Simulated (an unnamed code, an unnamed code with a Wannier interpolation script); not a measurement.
**Settings in Wannier-interpolated G0W0: CaTiO3 (I4/mcm)**

Aim: vary the Wannier model and the GW settings for CaTiO3 (I4/mcm) and see what the interpolated bands lose.

Calculated with the unnamed code; maximally localised Wannier functions, LDA, plane waves, PAW.

**1. Set-up**

The structure is tetragonal, space group I4/mcm (No. 140). Conventional cell: a = 5.498 Å, b = 5.498 Å, c = 7.783 Å, α = 90.00°, β = 90.00°, γ = 90.00°. Ca has 12 O at 2.63 to 2.87 Å nearest. Ti has 6 O at 1.95 Å nearest. O has 2 Ti at 1.95 Å and 4 Ca at 2.75 Å nearest. Nearest to O lie 2 Ti at 1.95 Å and 4 Ca at 2.63 to 2.87 Å. Farther neighbours and most contacts between anions are not listed.

The cell and positions come from the Crystallography Open Database and are kept as given unless a step says otherwise. The default PAW set here is soft_2. Its files were made with PBE.

**2. Wannier model on 8×8×8**

File input.yaml:

```yaml
crystal:
  lattice:
    - [-2.7492, 2.7492, 3.8914]
    - [2.7492, -2.7492, 3.8914]
    - [2.7492, 2.7492, -3.8914]
  atoms:
    - { symbol: Ca, position: [0.75, 0.25, 0.5] }
    - { symbol: Ca, position: [0.25, 0.75, 0.5] }
    - { symbol: Ti, position: [0.0, 0.0, 0.0] }
    - { symbol: Ti, position: [0.5, 0.5, 0.0] }
    - { symbol: O, position: [0.25, 0.25, 0.0] }
    - { symbol: O, position: [0.75, 0.75, 0.0] }
    - { symbol: O, position: [0.7284, 0.2284, 0.9568] }
    - { symbol: O, position: [0.2284, 0.2716, 0.5] }
    - { symbol: O, position: [0.2716, 0.7716, 0.0432] }
    - { symbol: O, position: [0.7716, 0.7284, 0.5] }
kpoints:
  mp_grid: { grid: [4, 4, 4] }
hamiltonian:
  xc: lda
scf:
  occupations: { method: fixed }
  n_extra_bands: 62
output:
  wannier:
    kmesh: [8, 8, 8]
    projections: [{ species: O, l: p, shell: 2 }, { species: Ti, l: d, shell: 3 }]
    minimise: true
    write_hr: true
    seedname: w
    conv_tol: 1.0e-07
    max_iter: 4000
    disentanglement:
      window: [3.62, 16.34]
      frozen_window: [3.62, 13.34]
      conv_tol: 1.0e-08
```

The run is started by

```bash
dft run input.yaml --threads 3 --pin off --max-ram 92160MiB --backend cuda --events-out ev --progress --plain --runs-dir out --devices 1 --max-vram 13GiB
```

Numbers of over 12 decimals in the logs are rounded to 6 here.

The log of the run:

```text
scf.n_extra_bands = 62 over 40 filled bands (N_el = 80.0): the run solves 102 bands
GPUs: using 1 of 1 available (devices: 1).
Engine: dft, x86_64-unknown-linux-gnu
Pseudopotentials: kind: paw
Pseudopotential: Ca, paw, valence charge 10, recommended cutoff 420 eV (normal), Ca.paw
Pseudopotential: Ti, paw, valence charge 12, recommended cutoff 420 eV (normal), Ti.paw
Pseudopotential: O, paw, valence charge 6, recommended cutoff 420 eV (normal), O.paw
Functional definition: SPW92
  exchange = slater_x
  correlation = pw_c
device memory: the entry about to start is reckoned to put 4.3 GiB on a device that reports 51.1 GiB free (of which the cap on the GPU budget leaves the run 13.0 GiB)
GPU FFT provider: cuFFT
GPU libraries: cuBLAS 13.8.2, cuFFT 12.4.0, cuSOLVER 12.3.4
Crystal: 10 atoms, lattice volume = 117.646 Å³
Basis set: ecut = 420 eV, 2277 PW (Γ)
Bands: 102, of which v1, the nominal top of the filled ones, is band 40 counted from 1 (39 counted from 0)
Symmetry: 16 space group operations
Space group: I4/mcm (ITA 140), of the structure as read, at distance tolerance 4.9e-5 Å
k-points: 13 of 64
Non-local potential: Ca, projectors of the file, l = 0: 3, l = 1: 2, l = 2: 2
Non-local potential: Ti, projectors of the file, l = 0: 3, l = 1: 2, l = 2: 3, l = 3: 1
Non-local potential: O, projectors of the file, l = 0: 2, l = 1: 2, l = 2: 1
PAW form: soft (Blöchl's): semilocal exchange-correlation on the pseudo side does not see the compensation charge
PAW frozen core: Ca, regenerated for the run's functional, and the local potential with it (the file was generated under x = pbe(κ = 0.804, μ = 0.219515), c = pbe(β = 0.066725))
PAW frozen core: Ti, regenerated for the run's functional, and the local potential with it (the file was generated under x = pbe(κ = 0.804, μ = 0.219515), c = pbe(β = 0.066725))
PAW frozen core: O, regenerated for the run's functional, and the local potential with it (the file was generated under x = pbe(κ = 0.804, μ = 0.219515), c = pbe(β = 0.066725))
PAW one-centre angular grid: Ca, 110 points (default); XC on 64 Gauss nodes
PAW one-centre angular grid: Ti, 590 points (default); XC on 64 Gauss nodes
PAW one-centre angular grid: O, 110 points (default); XC on 64 Gauss nodes
Initial density: superposition of atomic densities (neutral atoms: chi_scale 0, normalization atom), corrected by the library's trained network
Initial wavefunctions: pseudopotential atomic-orbital guess
GPU buffer pool allocated for 64000 grid points (all kernels)
GPU transforms: local potential and band sums: pruned to the plane-wave sphere, on 40×40×40
Functional: x = slater, c = lda
SCF iter   1: F=—  HF=-11794.518544 eV  |F-HF|=—  |Δ(HF+E_count)|=         —  Δρ=2.02e-2  dr2=4.63e-1  ethr=1.77e-3  ⟨swp⟩=4.1  Hψ=4926  notcnv=0  defer=747
preconditioner: auto → Resta (q_TF=auto, 2.558 Å⁻¹)  ε∞=2.2  [insulator: Δε(μ)=1.603 eV  Ē_g=24.367 eV  n_scr=26 (ndim 8)  ℏωp=26.5 eV  f_vac=0.001  ε∞_Penn≈2.2]
SCF iter   2: F=—  HF=-11794.467847 eV  |F-HF|=—  |Δ(HF+E_count)|=   5.07e-2  Δρ=1.52e-2  dr2=2.40e-1  ethr=5.78e-4  ⟨swp⟩=2.0  Hψ=1649  notcnv=0  defer=762
SCF iter   3: F=—  HF=-11794.420193 eV  |F-HF|=—  |Δ(HF+E_count)|=   4.77e-2  Δρ=2.96e-3  dr2=6.98e-3  ethr=3.01e-4  ⟨swp⟩=2.2  Hψ=883  notcnv=0  defer=757
SCF iter   4: F=—  HF=-11794.418383 eV  |F-HF|=—  |Δ(HF+E_count)|=   1.81e-3  Δρ=8.61e-4  dr2=5.08e-4  ethr=8.72e-6  ⟨swp⟩=2.2  Hψ=972  notcnv=0  defer=778
SCF iter   5: F=—  HF=-11794.417889 eV  |F-HF|=—  |Δ(HF+E_count)|=   4.94e-4  Δρ=1.27e-4  dr2=1.99e-5  ethr=6.35e-7  ⟨swp⟩=2.3  Hψ=844  notcnv=0  defer=735
SCF iter   6: F=—  HF=-11794.417908 eV  |F-HF|=—  |Δ(HF+E_count)|=   1.88e-5  Δρ=5.05e-5  dr2=2.79e-6  ethr=2.49e-8  ⟨swp⟩=1.2  Hψ=1293  notcnv=0  defer=727
SCF iter   7: F=—  HF=-11794.417908 eV  |F-HF|=—  |Δ(HF+E_count)|=   2.37e-7  Δρ=2.98e-5  dr2=9.62e-7  ethr=3.49e-9  ⟨swp⟩=2.0  Hψ=904  notcnv=0  defer=727
SCF iter   8: F=-11794.417908 eV  HF=-11794.417908 eV  |F-HF|=4.35e-9  |Δ(HF+E_count)|=   1.64e-7  Δρ=4.56e-6  dr2=1.53e-8  ethr=1.25e-10  ⟨swp⟩=11.5  Hψ=9785  notcnv=0
SCF 1 converged in 8 iterations: F = -11794.417908 eV  dr2 = 1.53e-8
[...]
device memory: the entry about to start is reckoned to put 5.4 GiB (of the 5.4 GiB reckoned in all, the device holds 0.1 GiB already) on a device that reports 48.7 GiB free (of which the cap on the GPU budget leaves the run 12.9 GiB)
NSCF: frozen V_eff on 13 k-points
[...]
device memory: the entry about to start is reckoned to put 4.1 GiB on a device that reports 46.0 GiB free (of which the cap on the GPU budget leaves the run 13.0 GiB)
NSCF: frozen V_eff on 63 k-points
the Wannier pass solved 63 of the 512 points of its mesh, and has the states at the others by symmetry: states obtained by the crystal's operations at points that were solved too leave a residual of 3.45e-13 eV (read by the count's bands and the next), within 6.67e-6 eV
SCF converged after 8 iterations
Free energy (F): -11794.417908 eV
Harris-Foulkes:  -11794.417908 eV  (|F-HF|=4.35e-9)
Internal energy: -11794.417908 eV  (E = F + TS)
E sigma→0 (E₀):  -11794.417908 eV
Fermi energy:    8.580814 eV
--- Per-component energies (eV) ---
  E_band       = -601.728949
  E_kinetic    = 2141.711743
  E_local      = -4965.291747  (includes V_loc(G=0)·N_el)
  E_nonlocal   = 443.411569
  E_hartree    = 1806.010612
  E_xc         = -902.942984
  E_vxc        = -1148.161964  (∫ρ·V_xc dr)
  E_paw        = -4506.203322  (= ΣΔE_a)
  E_vpaw       = -685.435857  (= ΣTr[D̂ρ^β])
  E_aug_tail   = 0.015251  (compensation charges beyond the density's cutoff)
  E_ewald      = -5812.928791
  E_core_change = 1.799761  (= ΣΔE_core)
  E_smearing   = -0.000000  (= −TS)
  E_closure    = 0.000000  (closes the sum)
  Σ components = -11794.417908   (vs F -11794.417908, Δ=0.00e0)
--- Band table (eV; the first three rows and the last of 13) ---
  k-point 0: bands = [... 36 lower, 8.1753, 8.4555, 8.5808, 8.5808, 10.4410, 10.4410, 10.4470, 12.6974, ... 58 higher]
  k-point 1: bands = [... 36 lower, 7.9114, 7.9646, 7.9704, 8.5654, 10.5097, 11.4818, 11.5058, 12.5404, ... 58 higher]
  k-point 2: bands = [... 36 lower, 6.8943, 7.8759, 7.8907, 8.5274, 10.5910, 12.3128, 12.3258, 12.3304, ... 58 higher]
  k-point 12: bands = [... 36 lower, 6.8809, 7.9211, 7.9211, 8.4661, 10.6200, 12.2822, 12.2822, 12.4746, ... 58 higher]
```

The job ended after 25 s (1 × NVIDIA H100 80GB HBM3 (shared by 6 runs) with 3 threads of AMD EPYC 7R13 (Zen 3), shared host; peak memory 2.1 GiB).

Reading the cycles: dr2 is the Hartree energy of the density residual (eV), the measure of convergence; HF is the Harris–Foulkes estimate of the energy, which meets the free energy F at convergence.

The run ended with an error after its SCF cycle had converged; no result of it is taken.

**3. Wannier model on 8×8×8**

Localised functions give a small Hamiltonian that interpolates between mesh points at no cost.

Edit input.yaml of step 2 so:

```diff
@@ -33,3 +33,3 @@
     disentanglement:
-      window: [3.62, 16.34]
+      window: [3.62, 17.49]
       frozen_window: [3.62, 13.34]
```

The log of the run:

```text
[...]
GPUs: using 1 of 1 available (devices: 1).
[...]
GPU FFT provider: cuFFT
GPU libraries: cuBLAS 13.8.2, cuFFT 12.4.0, cuSOLVER 12.3.4
Crystal: 10 atoms, lattice volume = 117.646 Å³
Basis set: ecut = 420 eV, 2277 PW (Γ)
Bands: 102, of which v1, the nominal top of the filled ones, is band 40 counted from 1 (39 counted from 0)
Symmetry: 16 space group operations
[...]
k-points: 13 of 64
[...]
GPU buffer pool allocated for 64000 grid points (all kernels)
[...]
SCF iter   1: F=—  HF=-11794.518544 eV  |F-HF|=—  |Δ(HF+E_count)|=         —  Δρ=2.02e-2  dr2=4.63e-1  ethr=1.77e-3  ⟨swp⟩=4.1  Hψ=4926  notcnv=0  defer=747
[...]
SCF iter   8: F=-11794.417908 eV  HF=-11794.417908 eV  |F-HF|=4.35e-9  |Δ(HF+E_count)|=   1.64e-7  Δρ=4.56e-6  dr2=1.53e-8  ethr=1.25e-10  ⟨swp⟩=11.5  Hψ=9785  notcnv=0
SCF 1 converged in 8 iterations: F = -11794.417908 eV  dr2 = 1.53e-8
[...]
NSCF: frozen V_eff on 13 k-points
[...]
SCF converged after 8 iterations
Free energy (F): -11794.417908 eV
[...]
Internal energy: -11794.417908 eV  (E = F + TS)
E sigma→0 (E₀):  -11794.417908 eV
Fermi energy:    8.580814 eV
[...]
--- Band table (eV; the first three rows and the last of 13) ---
  k-point 0: bands = [... 36 lower, 8.1753, 8.4555, 8.5808, 8.5808, 10.4410, 10.4410, 10.4470, 12.6974, ... 58 higher]
  k-point 1: bands = [... 36 lower, 7.9114, 7.9646, 7.9704, 8.5654, 10.5097, 11.4818, 11.5058, 12.5404, ... 58 higher]
  k-point 2: bands = [... 36 lower, 6.8943, 7.8759, 7.8907, 8.5274, 10.5910, 12.3128, 12.3258, 12.3304, ... 58 higher]
  k-point 12: bands = [... 36 lower, 6.8809, 7.9211, 7.9211, 8.4661, 10.6200, 12.2822, 12.2822, 12.4746, ... 58 higher]
Wannier search: line search 1 of at most 4000: gauge-dependent spread (as the search counts it) 0.5697553 Å², largest recent change 4.6e-1 Å² and fall left 1.5e-4 Å² against conv_tol 1.0e-7 Å², 0 stops escaped
```

It took 34 s on 1 × NVIDIA H100 80GB HBM3 (shared by 6 runs) with 3 threads; peak memory 2.1 GiB.

Numbers from this step:

```
gauge-invariant spread     : 25.80 Å²
diagonal spread            : 1.94e-4 Å²
off-diagonal spread        : 0.5635 Å²
total spread               : 26.37 Å²
least projectability       : 0.2127
localisation steps         : 40
disentanglement steps      : 135
r.m.s. interpolation error : 3.09e-4 eV
r.m.s. error near the gap  : 3.61e-4 eV
```

Near the gap the model misses directly solved bands by 0.4 meV r.m.s. and by 6 meV at most in the window tested. This tests the starting bands, not the corrections carried with them.

Frozen up to 4.76 eV; above it the model need not follow the bands. Electronic bands along the path, in eV, zero at the valence-band top:

```
     point  band 37  band 38  band 39  band 40  band 41  band 42  band 43  band 44
         Γ    -0.41    -0.13     0.00     0.00     1.86     1.86     1.86     4.11
   halfway    -0.67    -0.62    -0.61    -0.02     1.93     2.90     2.92     3.96
         X    -1.69    -0.71    -0.69    -0.06     2.01     3.73     3.74     3.75
   halfway    -1.35    -1.07    -0.91    -0.19     2.33     3.58     3.74     3.74
         P    -1.30    -1.30    -0.64    -0.64     2.99     2.99     3.74     3.74
   halfway    -1.14    -1.14    -0.63    -0.63     3.08     3.08     3.58     3.58
         N    -0.86    -0.86    -0.59    -0.59     3.29     3.29     3.36     3.36
   halfway    -0.80    -0.38    -0.38    -0.20     2.37     2.47     2.48     4.06
         Γ    -0.41    -0.13     0.00     0.00     1.86     1.86     1.86     4.11
   halfway    -0.66    -0.57    -0.57    -0.12     1.95     2.91     2.91     4.04
         M    -1.70    -0.66    -0.66    -0.12     2.04     3.70     3.70     3.89
   halfway    -1.62    -0.89    -0.76    -0.17     2.20     3.65     3.66     3.87
         S    -1.44    -1.20    -0.93    -0.31     2.58     3.48     3.54     3.83
jump to S0    -1.44    -1.20    -0.93    -0.31     2.58     3.48     3.54     3.83
   halfway    -0.85    -0.60    -0.52    -0.25     2.49     2.63     2.85     3.82
         Γ    -0.41    -0.13     0.00     0.00     1.86     1.86     1.86     4.11
 jump to X    -1.69    -0.71    -0.69    -0.06     2.01     3.73     3.74     3.75
   halfway    -1.33    -1.04    -0.92    -0.19     2.32     3.55     3.74     3.74
         R    -1.30    -1.27    -0.64    -0.63     2.96     3.00     3.71     3.82
 jump to G    -1.30    -1.27    -0.64    -0.63     2.96     3.00     3.71     3.82
   halfway    -1.35    -1.02    -0.88    -0.23     2.35     3.52     3.69     3.84
         M    -1.70    -0.66    -0.66    -0.12     2.04     3.70     3.70     3.89
```

The same for Kohn-Sham, solved directly:

```
point  band 37  band 38  band 39  band 40  band 41  band 42  band 43  band 44
    Γ    -0.41    -0.13     0.00     0.00     1.86     1.86     1.86     4.11
    X    -1.69    -0.71    -0.69    -0.06     2.01     3.73     3.74     3.75
    P    -1.30    -1.30    -0.64    -0.64     2.99     2.99     3.74     3.74
    N    -0.86    -0.86    -0.59    -0.59     3.29     3.29     3.36     3.36
    Γ    -0.41    -0.13     0.00     0.00     1.86     1.86     1.86     4.11
    M    -1.70    -0.66    -0.66    -0.12     2.04     3.70     3.70     3.89
    S    -1.44    -1.20    -0.93    -0.31     2.58     3.48     3.54     3.83
   S0    -1.44    -1.20    -0.93    -0.31     2.58     3.48     3.54     3.83
    Γ    -0.41    -0.13     0.00     0.00     1.86     1.86     1.86     4.11
    X    -1.69    -0.71    -0.69    -0.06     2.01     3.73     3.74     3.75
    R    -1.30    -1.27    -0.64    -0.63     2.96     3.00     3.71     3.82
    G    -1.30    -1.27    -0.64    -0.63     2.96     3.00     3.71     3.82
    M    -1.70    -0.66    -0.66    -0.12     2.04     3.70     3.70     3.89
```

**4. Wannier model on 4×4×4**

Edit input.yaml of step 3 so:

```diff
@@ -25,3 +25,3 @@
   wannier:
-    kmesh: [8, 8, 8]
+    kmesh: [4, 4, 4]
     projections: [{ species: O, l: p, shell: 2 }, { species: Ti, l: d, shell: 3 }]
```

The log of the run:

```text
[...]
GPUs: using 1 of 1 available (devices: 1).
[...]
GPU FFT provider: cuFFT
GPU libraries: cuBLAS 13.8.2, cuFFT 12.4.0, cuSOLVER 12.3.4
Crystal: 10 atoms, lattice volume = 117.646 Å³
Basis set: ecut = 420 eV, 2277 PW (Γ)
Bands: 102, of which v1, the nominal top of the filled ones, is band 40 counted from 1 (39 counted from 0)
Symmetry: 16 space group operations
[...]
k-points: 13 of 64
[...]
GPU buffer pool allocated for 64000 grid points (all kernels)
[...]
SCF iter   1: F=—  HF=-11794.518544 eV  |F-HF|=—  |Δ(HF+E_count)|=         —  Δρ=2.02e-2  dr2=4.63e-1  ethr=1.77e-3  ⟨swp⟩=4.1  Hψ=4926  notcnv=0  defer=747
[...]
SCF iter   8: F=-11794.417908 eV  HF=-11794.417908 eV  |F-HF|=4.35e-9  |Δ(HF+E_count)|=   1.64e-7  Δρ=4.56e-6  dr2=1.53e-8  ethr=1.25e-10  ⟨swp⟩=11.5  Hψ=9785  notcnv=0
SCF 1 converged in 8 iterations: F = -11794.417908 eV  dr2 = 1.53e-8
[...]
SCF converged after 8 iterations
Free energy (F): -11794.417908 eV
[...]
Internal energy: -11794.417908 eV  (E = F + TS)
E sigma→0 (E₀):  -11794.417908 eV
Fermi energy:    8.580814 eV
[...]
--- Band table (eV; the first three rows and the last of 13) ---
  k-point 0: bands = [... 36 lower, 8.1753, 8.4555, 8.5808, 8.5808, 10.4410, 10.4410, 10.4470, 12.6974, ... 58 higher]
  k-point 1: bands = [... 36 lower, 7.9114, 7.9646, 7.9704, 8.5654, 10.5097, 11.4818, 11.5058, 12.5404, ... 58 higher]
  k-point 2: bands = [... 36 lower, 6.8943, 7.8759, 7.8907, 8.5274, 10.5910, 12.3128, 12.3258, 12.3304, ... 58 higher]
  k-point 12: bands = [... 36 lower, 6.8809, 7.9211, 7.9211, 8.4661, 10.6200, 12.2822, 12.2822, 12.4746, ... 58 higher]
[...]
```

It took 14 s on 1 × NVIDIA H100 80GB HBM3 (shared by 6 runs) with 3 threads; peak memory 1.1 GiB.

Numbers from this step:

```
gauge-invariant spread     : 24.47 Å²
diagonal spread            : 1.71e-4 Å²
off-diagonal spread        : 0.5795 Å²
total spread               : 25.05 Å²
least projectability       : 0.2127
localisation steps         : 37
disentanglement steps      : 46
r.m.s. interpolation error : 7.43e-4 eV
r.m.s. error near the gap  : 8.71e-4 eV
```

Near the gap the model misses directly solved bands by 0.9 meV r.m.s. and by 10 meV at most in the window tested. This tests the starting bands, not the corrections carried with them.

Frozen up to 4.76 eV; above it the model need not follow the bands. Electronic bands along the path, in eV, zero at the valence-band top; v1 is the highest filled band, c1 the lowest empty one:

```
     point     v4     v3     v2     v1    c1    c2    c3    c4
         Γ  -0.41  -0.13   0.00   0.00  1.86  1.86  1.86  4.11
   halfway  -0.67  -0.62  -0.61  -0.02  1.93  2.90  2.92  3.96
         X  -1.69  -0.71  -0.69  -0.06  2.01  3.73  3.74  3.75
   halfway  -1.35  -1.07  -0.91  -0.19  2.33  3.58  3.74  3.74
         P  -1.30  -1.30  -0.64  -0.64  2.99  2.99  3.74  3.74
   halfway  -1.14  -1.14  -0.63  -0.63  3.08  3.08  3.58  3.58
         N  -0.86  -0.86  -0.59  -0.59  3.29  3.29  3.36  3.36
   halfway  -0.80  -0.38  -0.38  -0.20  2.37  2.47  2.48  4.06
         Γ  -0.41  -0.13   0.00   0.00  1.86  1.86  1.86  4.11
   halfway  -0.66  -0.57  -0.57  -0.12  1.95  2.91  2.91  4.04
         M  -1.70  -0.66  -0.66  -0.12  2.04  3.70  3.70  3.89
   halfway  -1.61  -0.89  -0.76  -0.17  2.20  3.65  3.66  3.87
         S  -1.44  -1.20  -0.93  -0.31  2.58  3.48  3.54  3.83
jump to S0  -1.44  -1.20  -0.93  -0.31  2.58  3.48  3.54  3.83
   halfway  -0.85  -0.59  -0.52  -0.25  2.49  2.63  2.86  3.82
         Γ  -0.41  -0.13   0.00   0.00  1.86  1.86  1.86  4.11
 jump to X  -1.69  -0.71  -0.69  -0.06  2.01  3.73  3.74  3.75
   halfway  -1.33  -1.04  -0.92  -0.19  2.32  3.55  3.74  3.74
         R  -1.30  -1.27  -0.64  -0.63  2.96  3.00  3.71  3.82
 jump to G  -1.30  -1.27  -0.64  -0.63  2.96  3.00  3.71  3.82
   halfway  -1.35  -1.02  -0.88  -0.23  2.35  3.52  3.69  3.84
         M  -1.70  -0.66  -0.66  -0.12  2.04  3.70  3.70  3.89
```

The same for Kohn-Sham, solved directly:

```
point     v4     v3     v2     v1    c1    c2    c3    c4
    Γ  -0.41  -0.13   0.00   0.00  1.86  1.86  1.86  4.11
    X  -1.69  -0.71  -0.69  -0.06  2.01  3.73  3.74  3.75
    P  -1.30  -1.30  -0.64  -0.64  2.99  2.99  3.74  3.74
    N  -0.86  -0.86  -0.59  -0.59  3.29  3.29  3.36  3.36
    Γ  -0.41  -0.13   0.00   0.00  1.86  1.86  1.86  4.11
    M  -1.70  -0.66  -0.66  -0.12  2.04  3.70  3.70  3.89
    S  -1.44  -1.20  -0.93  -0.31  2.58  3.48  3.54  3.83
   S0  -1.44  -1.20  -0.93  -0.31  2.58  3.48  3.54  3.83
    Γ  -0.41  -0.13   0.00   0.00  1.86  1.86  1.86  4.11
    X  -1.69  -0.71  -0.69  -0.06  2.01  3.73  3.74  3.75
    R  -1.30  -1.27  -0.64  -0.63  2.96  3.00  3.71  3.82
    G  -1.30  -1.27  -0.64  -0.63  2.96  3.00  3.71  3.82
    M  -1.70  -0.66  -0.66  -0.12  2.04  3.70  3.70  3.89
```

[end of part 1 of 2]

[Paths, hosts, dates, memory and timing lines, banners, echoed tables and standing remarks are left out of the program output.]

[Logs are printed without paths, hosts, clocks, repeated set-up lines and the standing remarks that a program may print on its own settings, such as how far it seeks lower states.]

[Runs of the session that timed out or met a known fault of the program may be left out.]

[Hosts, paths, dates, database ids (printed as entryN), source tags and the programs' standing remarks are cut or masked in the printed files.]
